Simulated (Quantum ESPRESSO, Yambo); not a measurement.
AlN (P6_3mc), treated twice.

The database entry behind the starting cell differs from later determinations by our own check (inner coordinate u about 0.002 short), so it need not match the best structure at ambient conditions.

```
Al N
1.0
     3.11300    0.00000    0.00000
    -1.55650    2.69594    0.00000
     0.00000    0.00000    4.98100
Al N
2 2
Direct
  0.33333 0.66667 0.00000
  0.66667 0.33333 0.50000
  0.33333 0.66667 0.38000
  0.66667 0.33333 0.88000
```

The cell and positions come from the Crystallography Open Database and are kept as given unless a step says otherwise.

The first (Yambo, G0W0 on PBE, norm-conserving files, 3×3×4 mesh, 182 bands, screening to 210.9 eV, Godby-Needs plasmon pole) moved the gap on the mesh from 4.22 eV to 5.59 eV.

Question: What gap does the second give (Yambo, evGW on PBE, norm-conserving files, 3×3×4 mesh, 182 bands, screening to 210.9 eV, Godby-Needs plasmon pole, carried to self-consistency)?

6.24 eV, that is +0.65 eV from the first. Updating W too weakens the screening and widens the gap further.

The 3×3×4 mesh is coarse for this cell, which bears on the long-range parts of exchange and screening.

Measured cost of this study's runs, whether or not they are used above (PBE, AlN, 4 atoms, cutoff 72 Ry), all on 4 MPI ranks of Arm Neoverse V1, shared host:

| program | run | k-mesh | bands | runs | wall time |
| --- | --- | --- | --- | --- | --- |
| Quantum ESPRESSO's pw.x | SCF | 6×6×4 | – | 1 | 5.8 s |
| Quantum ESPRESSO's pw.x | states at fixed density | 3×3×4 | 182 | 1 | 15 s |

Each time is that of one step. Some steps read the files of earlier runs, which need not all be listed here.

[Paths, hosts, dates, memory and timing lines, banners, echoed tables and standing remarks are left out of the program output.]

[Logs are printed without paths, hosts, clocks, repeated set-up lines and the standing remarks that a program may print on its own settings, such as how far it seeks lower states.]

[Runs of the session that timed out or met a known fault of the program may be left out.]

[Hosts, paths, dates, database ids (printed as entryN), source tags and the programs' standing remarks are cut or masked in the printed files.]

[This study's Quantum ESPRESSO runs used version 7.5.]
